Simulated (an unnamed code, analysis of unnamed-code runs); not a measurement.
Entries from a set of simulations; values are calculated unless marked as measured.

### Core levels around Al_i in Al2O3 (R-3c)

The cell holds 81 atoms: 33 Al and 48 O. Cell: a = 10.361 Å, b = 10.361 Å, c = 10.361 Å, α = 55.3°, β = 55.3°, γ = 55.3°. It derives from Al2O3 (space group R-3c). Nearest the centre at fractional (0.495, 0.496, 0.009): Al81 at 0.08 Å, O47 at 1.83 Å, O10 at 1.83 Å, O59 at 1.88 Å, O28 at 1.88 Å, O75 at 1.94 Å, O36 at 1.94 Å, Al12 at 2.34 Å. The cell carries charge +3.

- method: plane-wave PAW DFT, PBE; single point of a charged defect supercell with a full core hole on one atom; PAW set soft_1 (and 1 further level or step)
- program: the unnamed code and analysis of the unnamed code runs 0.2.0
- settings of one run: cutoff 420 eV, 1×1×1 k-mesh, smearing width 0.01 eV, host energy dense -556.966 eV/atom, host miss at planned k 0.00564008 eV/atom, planned k 1x1x1 Gamma-centred, distance 2.792 Å, PAW set soft 1, cell from the host's, relaxed in a run of its own
- cost: 7 runs, 86 s in all on 4 threads of Arm Neoverse V1, shared host (the runs of this entry)
- notes: The cell carries charge +3 in a uniform background. The run is spin-polarised, with a total moment of 1.00 μB a cell (absolute 1.06). One k-point samples the zone, so gaps and level spacings can miss the band edges. Keep in mind: sampling at the zone centre alone can move energies of charged and open-shell states by tenths of an eV or more in cells of this size; PBE makes the gap too small and tends to spread out bound carriers.
- shift of O 1s on O47, 1.8 Å from the centre: +0.65 eV
- shift of O 1s on O75, 1.9 Å from the centre: +0.65 eV
- shift of Al 2p on Al81, 0.1 Å from the centre: +0.43 eV
- shift of Al 2p on Al12, 2.3 Å from the centre: +0.16 eV

The largest shift is +0.65 eV, on O47: a higher binding energy, as for an atom that has lost valence charge or screens less. Total-energy differences hold the final-state screening. The far atom is only some ångströms off, so it stands for the bulk roughly; holes see their images.

[Hosts, paths, dates, database ids (printed as entryN), source tags and the programs' standing remarks are cut or masked in the printed files.]
